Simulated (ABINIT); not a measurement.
# GaAs (F-43m): G0W0 in ABINIT against the plane-wave cutoff

How does the gap of GaAs (F-43m) converge in the plane-wave cutoff?

Program: ABINIT 10.8.3. Level of theory: PBE and many-body steps on it, plane waves. Results are calculated unless marked as measured.

## Step 1: The structure

Symmetry: F-43m, No. 216, cubic system. The conventional cell has a = 5.654 Å, b = 5.654 Å, c = 5.654 Å, α = 90.00°, β = 90.00°, γ = 90.00°. Ga has 4 As at 2.45 Å nearest. As has 4 Ga at 2.45 Å nearest. Farther neighbours are not listed.

As a file:

```cif
data_structure
_symmetry_space_group_name_H-M 'P 1'
_symmetry_Int_Tables_number 1
_cell_length_a 3.9978
_cell_length_b 3.9978
_cell_length_c 3.9978
_cell_angle_alpha 60.000
_cell_angle_beta 60.000
_cell_angle_gamma 60.000
_cell_volume 45.18
loop_
_atom_site_label
_atom_site_type_symbol
_atom_site_fract_x
_atom_site_fract_y
_atom_site_fract_z
_atom_site_occupancy
Ga1 Ga 0.00000 0.00000 0.00000 1
As2 As 0.25000 0.25000 0.25000 1
```

The cell and positions come from the Crystallography Open Database and are kept as given unless a step says otherwise.

## Step 2: Empty states on the mesh, 4×4×4 mesh, 312 bands

This step: ABINIT 10.8.3; DFT, PBE, plane waves, norm-conserving pseudopotentials.

The sums over transitions need many empty states on a uniform mesh; this step solves for them.

run.abi reads:

```
acell 3*1.0 Angstrom
rprim 
  0.000000000000 2.826850000000 2.826850000000
  2.826850000000 0.000000000000 2.826850000000
  2.826850000000 2.826850000000 -0.000000000000
ntypat 2
znucl 31 33
natom 2
typat 1 2
xred 
  0.000000000000 0.000000000000 0.000000000000
  0.250000000000 0.250000000000 0.250000000000
pp_dirpath "pseudos"
pseudos "Ga.upf, As.upf"
ecut 38
ngkpt 4 4 4
nshiftk 1
shiftk 0 0 0
kptopt 1
chksymbreak 0
irdden 1
istwfk *1
nband 312
prtvol 0
optdriver 6
gwr_task "HDIAGO"
paral_kgb 0
occopt 1
indata_prefix "in"
outdata_prefix "out"
tmpdata_prefix "tmp"
```

Command:

```console
$ OMP_NUM_THREADS=1 mpirun -n 8 abinit run.abi > log
```

Numbers of over 12 decimals in the logs are rounded to 6 here.

The log of the run:

```text
.Version 10.8.3 of ABINIT. v10.8.2 released Aug 2026.

 Symmetries : space group F-4 3 m (#216); Bravais cF (face-center cubic)
[... echo of the input left out ...]
== DATASET  1 ==================================================================
-   mpi_nproc: 8, omp_nthreads: 1 (-1 if OMP is not activated)

--- !DatasetInfo
iteration_state: {dtset: 1, }
dimensions: {natom: 2, nkpt: 8, mband: 312, nsppol: 1, nspinor: 1, nspden: 1, mpw: 3479, }
cutoff_energies: {ecut:  38.0, pawecutdg:  -1.0, }
[...]
Direct band gap semiconductor
 Fundamental gap:     0.514 (eV)
   VBM:     4.024 (eV) at k: [ 0.0000E+00,  0.0000E+00,  0.0000E+00]
   CBM:     4.538 (eV) at k: [ 0.0000E+00,  0.0000E+00,  0.0000E+00]
 Direct gap:         0.514 (eV) at k: [ 0.0000E+00,  0.0000E+00,  0.0000E+00]

== END DATASET(S) ==============================================================
================================================================================

 -outvars: echo values of variables after computation  --------
           etotal      0.0000000000E+00
            nband         312
             nkpt           8
          spgroup         216
 [... the other variables as echoed above ...]

 Calculation completed.
```

Wall time 37 s (8 MPI ranks of Intel Xeon Platinum 8259CL at 2.50GHz (Skylake/Cascade Lake), shared host); peak memory 5.6 GiB.

This step gave:

- gap: 0.5137 eV
- k of the valence top: 0, 0, 0
- k of the conduction bottom: 0, 0, 0
- least direct gap: 0.5137 eV
- k points computed: 8
- lowest point of the top converged band, above the valence top: 187.3011 eV

On this mesh the gap is 0.514 eV.

The density comes from a self-consistent run that is not shown.

## Step 3: Empty states on the mesh, 4×4×4 mesh, 95 bands

Changes to run.abi since step 2:

```diff
@@ -14,3 +14,3 @@
 pseudos "Ga.upf, As.upf"
-ecut 38
+ecut 23
 ngkpt 4 4 4
@@ -22,3 +22,3 @@
 istwfk *1
-nband 312
+nband 95
 prtvol 0
```

The log of the run:

```text
[banner, memory and clock lines left out]
.Version 10.8.3 of ABINIT. v10.8.2 released Aug 2026.

 Symmetries : space group F-4 3 m (#216); Bravais cF (face-center cubic)
[... echo of the input left out ...]
== DATASET  1 ==================================================================
-   mpi_nproc: 8, omp_nthreads: 1 (-1 if OMP is not activated)

--- !DatasetInfo
iteration_state: {dtset: 1, }
dimensions: {natom: 2, nkpt: 8, mband: 95, nsppol: 1, nspinor: 1, nspden: 1, mpw: 1639, }
cutoff_energies: {ecut:  23.0, pawecutdg:  -1.0, }
[...]
Integrated=    2.8000E+01

 === KS gaps after direct diagonalization ===
 Direct band gap semiconductor
 Fundamental gap:     0.242 (eV)
   VBM:     4.051 (eV) at k: [ 0.0000E+00,  0.0000E+00,  0.0000E+00]
   CBM:     4.293 (eV) at k: [ 0.0000E+00,  0.0000E+00,  0.0000E+00]
 Direct gap:         0.242 (eV) at k: [ 0.0000E+00,  0.0000E+00,  0.0000E+00]

== END DATASET(S) ==============================================================

 -outvars: echo values of variables after computation  --------
           etotal      0.0000000000E+00
            nband          95
             nkpt           8
          spgroup         216
 [... the other variables as echoed above ...]

 Calculation completed.
```

Elapsed: 8.2 s, on 8 MPI ranks; peak memory 1.6 GiB.

Numbers from this step:

- gap: 0.2419 eV
- k of the valence top: 0, 0, 0
- k of the conduction bottom: 0, 0, 0
- least direct gap: 0.2419 eV
- k points computed: 8
- lowest point of the top converged band, above the valence top: 71.2484 eV

On this mesh the gap is 0.242 eV.

## Step 4: Empty states on the mesh, 4×4×4 mesh, 95 bands

Changes to run.abi since step 3:

```diff
@@ -14,3 +14,3 @@
 pseudos "Ga.upf, As.upf"
-ecut 23
+ecut 30
 ngkpt 4 4 4
```

The log of the run:

```text
[banner, memory and clock lines left out]
.Version 10.8.3 of ABINIT. v10.8.2 released Aug 2026.

 Symmetries : space group F-4 3 m (#216); Bravais cF (face-center cubic)
[... echo of the input left out ...]
== DATASET  1 ==================================================================
-   mpi_nproc: 8, omp_nthreads: 1 (-1 if OMP is not activated)

--- !DatasetInfo
iteration_state: {dtset: 1, }
dimensions: {natom: 2, nkpt: 8, mband: 95, nsppol: 1, nspinor: 1, nspden: 1, mpw: 2421, }
cutoff_energies: {ecut:  30.0, pawecutdg:  -1.0, }
[...]
Integrated=    2.8000E+01

 === KS gaps after direct diagonalization ===
 Direct band gap semiconductor
 Fundamental gap:     0.498 (eV)
   VBM:     4.025 (eV) at k: [ 0.0000E+00,  0.0000E+00,  0.0000E+00]
   CBM:     4.523 (eV) at k: [ 0.0000E+00,  0.0000E+00,  0.0000E+00]
 Direct gap:         0.498 (eV) at k: [ 0.0000E+00,  0.0000E+00,  0.0000E+00]

== END DATASET(S) ==============================================================

 -outvars: echo values of variables after computation  --------
           etotal      0.0000000000E+00
            nband          95
             nkpt           8
          spgroup         216
 [... the other variables as echoed above ...]

 Calculation completed.
```

Elapsed: 16 s, on 8 MPI ranks; peak memory 3 GiB.

This step gave:

```yaml
gap: 0.4979 eV
k_of_the_valence_top: 0, 0, 0
k_of_the_conduction_bottom: 0, 0, 0
least_direct_gap: 0.4979 eV
k_points_computed: 8
lowest_point_of_the_top_converged_band_above_the_valence_top: 71.0501 eV
```

On this mesh the gap is 0.498 eV.

## Step 5: Empty states on the mesh, 4×4×4 mesh, 95 bands

Changes to run.abi since step 4:

```diff
@@ -14,3 +14,3 @@
 pseudos "Ga.upf, As.upf"
-ecut 30
+ecut 48
 ngkpt 4 4 4
@@ -20,2 +20,3 @@
 chksymbreak 0
+iscf -2
 irdden 1
@@ -23,7 +24,6 @@
 nband 95
+nbdbuf 8
+tolwfr 1e-09
+nstep 60
 prtvol 0
-optdriver 6
-gwr_task "HDIAGO"
-paral_kgb 0
-occopt 1
 indata_prefix "in"
```

The log of the run:

```text
.Version 10.8.3 of ABINIT. v10.8.2 released Aug 2026.

 Symmetries : space group F-4 3 m (#216); Bravais cF (face-center cubic)
[... echo of the input left out ...]
== DATASET  1 ==================================================================
-   mpi_nproc: 8, omp_nthreads: 1 (-1 if OMP is not activated)

--- !DatasetInfo
iteration_state: {dtset: 1, }
dimensions: {natom: 2, nkpt: 8, mband: 95, nsppol: 1, nspinor: 1, nspden: 1, mpw: 4909, }
cutoff_energies: {ecut:  48.0, pawecutdg:  -1.0, }
[...]
2.56699    2.56699    2.61654    2.73276    2.73276    2.73276    2.88758    2.88758
   2.88758    2.90964    2.90964    2.95593    2.95593    2.95593    2.98671    2.98671
   2.98671    3.04097    3.05495    3.05496    3.05497    3.06204    3.06206
 prteigrs : prtvol=0 or 1, do not print more k-points.

== END DATASET(S) ==============================================================
================================================================================

 -outvars: echo values of variables after computation  --------
            nband          95
             nkpt           8
          spgroup         216
 [... the other variables as echoed above ...]

 Calculation completed.
```

It took 26 s on 8 MPI ranks; peak memory 0.67 GiB.

Numbers from this step:

| Item | Value |
| --- | --- |
| gap | 0.5138 eV |
| k of the valence top | 0, 0, 0 |
| k of the conduction bottom | 0, 0, 0 |
| least direct gap | 0.5138 eV |
| k points computed | 8 |
| lowest point of the top converged band, above the valence top | 70.8838 eV |

On this mesh the gap is 0.514 eV.

## Step 6: Screening, 4×4×4 mesh, 87 bands, screening to 163.3 eV

The RPA dielectric matrix is built and inverted for each q.

This step: RPA screening on PBE, plane waves, norm-conserving pseudopotentials.

Changes to run.abi since step 5:

```diff
@@ -14,3 +14,3 @@
 pseudos "Ga.upf, As.upf"
-ecut 48
+ecut 23
 ngkpt 4 4 4
@@ -20,10 +20,11 @@
 chksymbreak 0
-iscf -2
-irdden 1
 istwfk *1
-nband 95
-nbdbuf 8
-tolwfr 1e-09
-nstep 60
-prtvol 0
+occopt 1
+irdwfk 1
+optdriver 3
+nband 87
+ecuteps 6
+inclvkb 2
+awtr 1
+symchi 1
 indata_prefix "in"
```

The log of the run:

```text
.Version 10.8.3 of ABINIT. v10.8.2 released Aug 2026.

 Symmetries : space group F-4 3 m (#216); Bravais cF (face-center cubic)
[... echo of the input left out ...]
== DATASET  1 ==================================================================
-   mpi_nproc: 8, omp_nthreads: 1 (-1 if OMP is not activated)

--- !DatasetInfo
iteration_state: {dtset: 1, }
dimensions: {natom: 2, nkpt: 8, mband: 87, nsppol: 1, nspinor: 1, nspden: 1, mpw: 1639, }
cutoff_energies: {ecut:  23.0, pawecutdg:  -1.0, }
electrons: {nelect:   2.80000000E+01, charge:   0.00000000E+00, occopt:   1.00000000E+00, tsmear:   1.00000000E-02, }

 SCREENING: Calculation of the susceptibility and dielectric matrices

 Based on a program developped by R.W. Godby, V. Olevano, G. Onida, and L. Reining.
 Incorporated in ABINIT by V. Olevano, G.-M. Rignanese, and M. Torrent.
.Using double precision arithmetic ; gwpc =  8

[... cell and pseudopotentials left out ...]
--------------------------------------------------------------------------------

 ==== K-mesh for the wavefunctions ====
 Number of points in the irreducible wedge :     8
[... list of points left out ...]
 Together with 24 symmetry operations and time-reversal symmetry
 yields    64 points in the full Brillouin Zone.

 ==== Q-mesh for the screening function ====
 Number of points in the irreducible wedge :     8
[... list of points left out ...]
 Together with 24 symmetry operations and time-reversal symmetry
 yields    64 points in the full Brillouin Zone.

 setmesh: FFT mesh size selected  =    25x   25x   25
          total number of points  =        15625

 vcoul_init : cutoff-mode = AUXILIARY_FUNCTION
 q-points for optical limit:   1
     1)      0.000010    0.000020    0.000030

- screening: taking advantage of time-reversal symmetry
- Maximum band index for partially occupied states nbvw = 14
- Remaining bands to be divided among processors   nbcw = 73
- Number of bands treated by each node ~9

 Number of electrons calculated from density =   28.0000; Expected =   28.0000
 average of density, n =  0.091838
 r_s =    1.3750
 omega_plasma =   29.2326 [eV]

 calculating chi0 at frequencies [eV] :
  1    0.000000E+00    0.000000E+00
  2    0.000000E+00    2.923258E+01

--------------------------------------------------------------------------------
  q-point number  1        q = ( 0.000000, 0.000000, 0.000000) [r.l.u.]
--------------------------------------------------------------------------------
[... chi0 elements left out ...]
 For q-point:  0.000010 0.000020 0.000030
  dielectric constant =   1.07988E+03
  dielectric constant without local fields =   1.19520E+03

  Average fulfillment of the sum rule on Im[epsilon] for q-point    1 :     51.53  [%]
[... wings left out ...]
  q-point number  2        q = ( 0.250000, 0.000000, 0.000000) [r.l.u.]
--------------------------------------------------------------------------------
[... chi0 elements left out ...]
  Average fulfillment of the sum rule on Im[epsilon] for q-point    2 :     65.53  [%]

 [... 6 further q-points ...]
```

Run time: 11 s. Hardware: 8 MPI ranks; peak memory 0.99 GiB.

This step gave:

- ε∞ with local fields, on this mesh, along the program's q direction: 1080
- the same without local fields: 1195
- plasma frequency: 29.23 eV
- plane waves in the screening matrix: 181

Local fields lower ε∞ by 10 %. The value itself is an artefact of the mesh, where one narrow direct gap carries too much weight.

## Step 7: 23 Ha

This step: G0W0 on PBE, plane waves, norm-conserving pseudopotentials.

Changes to run.abi since step 6:

```diff
@@ -23,8 +23,15 @@
 irdwfk 1
-optdriver 3
+optdriver 4
 nband 87
+gwcalctyp 0
+ecutsigx 23
+symsigma 1
+nkptgw 1
+kptgw 
+  0.0000000000 0.0000000000 0.0000000000
+bdgw 
+  12 18
 ecuteps 6
-inclvkb 2
-awtr 1
-symchi 1
+irdscr 1
+ppmodel 1
 indata_prefix "in"
```

The log of the run:

```text
.Version 10.8.3 of ABINIT. v10.8.2 released Aug 2026.

 Symmetries : space group F-4 3 m (#216); Bravais cF (face-center cubic)
[... echo of the input left out ...]
== DATASET  1 ==================================================================
-   mpi_nproc: 8, omp_nthreads: 1 (-1 if OMP is not activated)

--- !DatasetInfo
iteration_state: {dtset: 1, }
dimensions: {natom: 2, nkpt: 8, mband: 87, nsppol: 1, nspinor: 1, nspden: 1, mpw: 1639, }
cutoff_energies: {ecut:  23.0, pawecutdg:  -1.0, }
electrons: {nelect:   2.80000000E+01, charge:   0.00000000E+00, occopt:   1.00000000E+00, tsmear:   1.00000000E-02, }

 SIGMA: Calculation of the GW corrections

 Based on a program developped by R.W. Godby, V. Olevano, G. Onida, and L. Reining.
 Incorporated in ABINIT by V. Olevano, G.-M. Rignanese, and M. Torrent.
.Using double precision arithmetic ; gwpc =  8

[... cell and pseudopotentials left out ...]
--------------------------------------------------------------------------------

 ==== K-mesh for the wavefunctions ====
 Number of points in the irreducible wedge :     8
[... list of points left out ...]
 Together with 24 symmetry operations and time-reversal symmetry
 yields    64 points in the full Brillouin Zone.

 ==== Q-mesh for screening function ====
 Number of points in the irreducible wedge :     8
[... list of points left out ...]
 Together with 24 symmetry operations and time-reversal symmetry
 yields    64 points in the full Brillouin Zone.

 vcoul_init : cutoff-mode = AUXILIARY_FUNCTION
 q-points for optical limit:   1
     1)      0.000010    0.000020    0.000030
 setmesh: FFT mesh size selected  =    36x   36x   36
          total number of points  =        46656

 Number of electrons calculated from density =   28.0000; Expected =   28.0000
 average of density, n =  0.091838
 r_s =    1.3750
 omega_plasma =   29.2326 [eV]

 === KS Band Gaps ===
  >>>> For spin  1
   Minimum direct gap =   0.2419 [eV], located at k-point      :   0.0000  0.0000  0.0000
   Fundamental gap    =   0.2419 [eV], Top of valence bands at :   0.0000  0.0000  0.0000
                                       Bottom of conduction at :   0.0000  0.0000  0.0000
 SIGMA fundamental parameters:
 PLASMON POLE MODEL  1
 number of plane-waves for SigmaX                 1639
 number of plane-waves for SigmaC and W            181
 number of plane-waves for wavefunctions          1639
 number of bands                                    87
 number of independent spin polarizations            1
 number of spinorial components                      1
 number of k-points in IBZ                           8
 number of q-points in IBZ                           8
 number of symmetry operations                      24
 number of k-points in BZ                           64
 number of q-points in BZ                           64
 number of frequencies for dSigma/dE                 9
 frequency step for dSigma/dE [eV]                0.25
 number of omega for Sigma on real axis              0
 max omega for Sigma on real axis  [eV]           0.00
 zcut for avoiding poles [eV]                     0.10

 EPSILON^-1 parameters (SCR file):
 dimension of the eps^-1 matrix on file            181
 dimension of the eps^-1 matrix used               181
 number of plane-waves for wavefunctions          1639
 number of bands                                    87
 number of q-points in IBZ                           8
 number of frequencies                               2
 number of real frequencies                          1
 number of imag frequencies                          1

 matrix elements of self-energy operator (all in [eV])

 Perturbative Calculation

--- !SelfEnergy_ee
iteration_state: {dtset: 1, }
kpoint     : [   0.000,    0.000,    0.000, ]
spin       : 1
KS_gap     :    0.242
QP_gap     :    0.848
Delta_QP_KS:    0.606
data: !SigmaeeData |
     Band     E0 <VxcDFT>   SigX SigC(E0)      Z dSigC/dE  Sig(E)    E-E0       E
       12   4.051 -13.479 -15.973   1.568   0.799  -0.252 -14.219  -0.739   3.312
       13   4.051 -13.479 -15.973   1.568   0.799  -0.252 -14.219  -0.739   3.312
       14   4.051 -13.479 -15.973   1.568   0.799  -0.252 -14.219  -0.739   3.312
       15   4.293 -14.169 -10.730  -3.606   0.799  -0.251 -14.302  -0.133   4.160
       16   7.917 -10.853  -6.891  -4.074   0.801  -0.249 -10.943  -0.090   7.828
       17   7.917 -10.853  -6.891  -4.074   0.801  -0.249 -10.943  -0.090   7.828
       18   7.917 -10.853  -6.891  -4.074   0.801  -0.249 -10.943  -0.090   7.828

== END DATASET(S) ==============================================================
================================================================================

 -outvars: echo values of variables after computation  --------
           etotal      0.0000000000E+00
            nband          87
             nkpt           8
          spgroup         216
 [... the other variables as echoed above ...]

 Calculation completed.
```

Run time: 4.5 s. Hardware: 8 MPI ranks; peak memory 0.96 GiB.

This step gave:

```yaml
g0w0_gap_on_the_points_computed: 0.8480 eV
starting_gap_on_the_mesh: 0.2419 eV
k_of_the_valence_top: 0, 0, 0
k_of_the_conduction_bottom: 0, 0, 0
z_at_the_valence_top: 0.799
z_at_the_conduction_bottom: 0.799
least_direct_g0w0_gap_on_the_computed_points: 0.8480 eV
```

[end of part 1 of 2]

[Paths, hosts, dates, memory and timing lines, banners, echoed tables and standing remarks are left out of the program output.]

[Logs are printed without paths, hosts, clocks, repeated set-up lines and the standing remarks that a program may print on its own settings, such as how far it seeks lower states.]

[Runs of the session that timed out or met a known fault of the program may be left out.]

[Hosts, paths, dates, database ids (printed as entryN), source tags and the programs' standing remarks are cut or masked in the printed files.]

[G0W0 gaps are taken among the corrected bands and points alone; a level outside them can change the order at an edge.]

[Where the unnamed code stands beside ABINIT at settings called matched, ABINIT's density can come from a denser mesh and the files from another edition; pairs whose starting gaps differed by over 0.03 eV were left out, so agreement reads better than it is.]
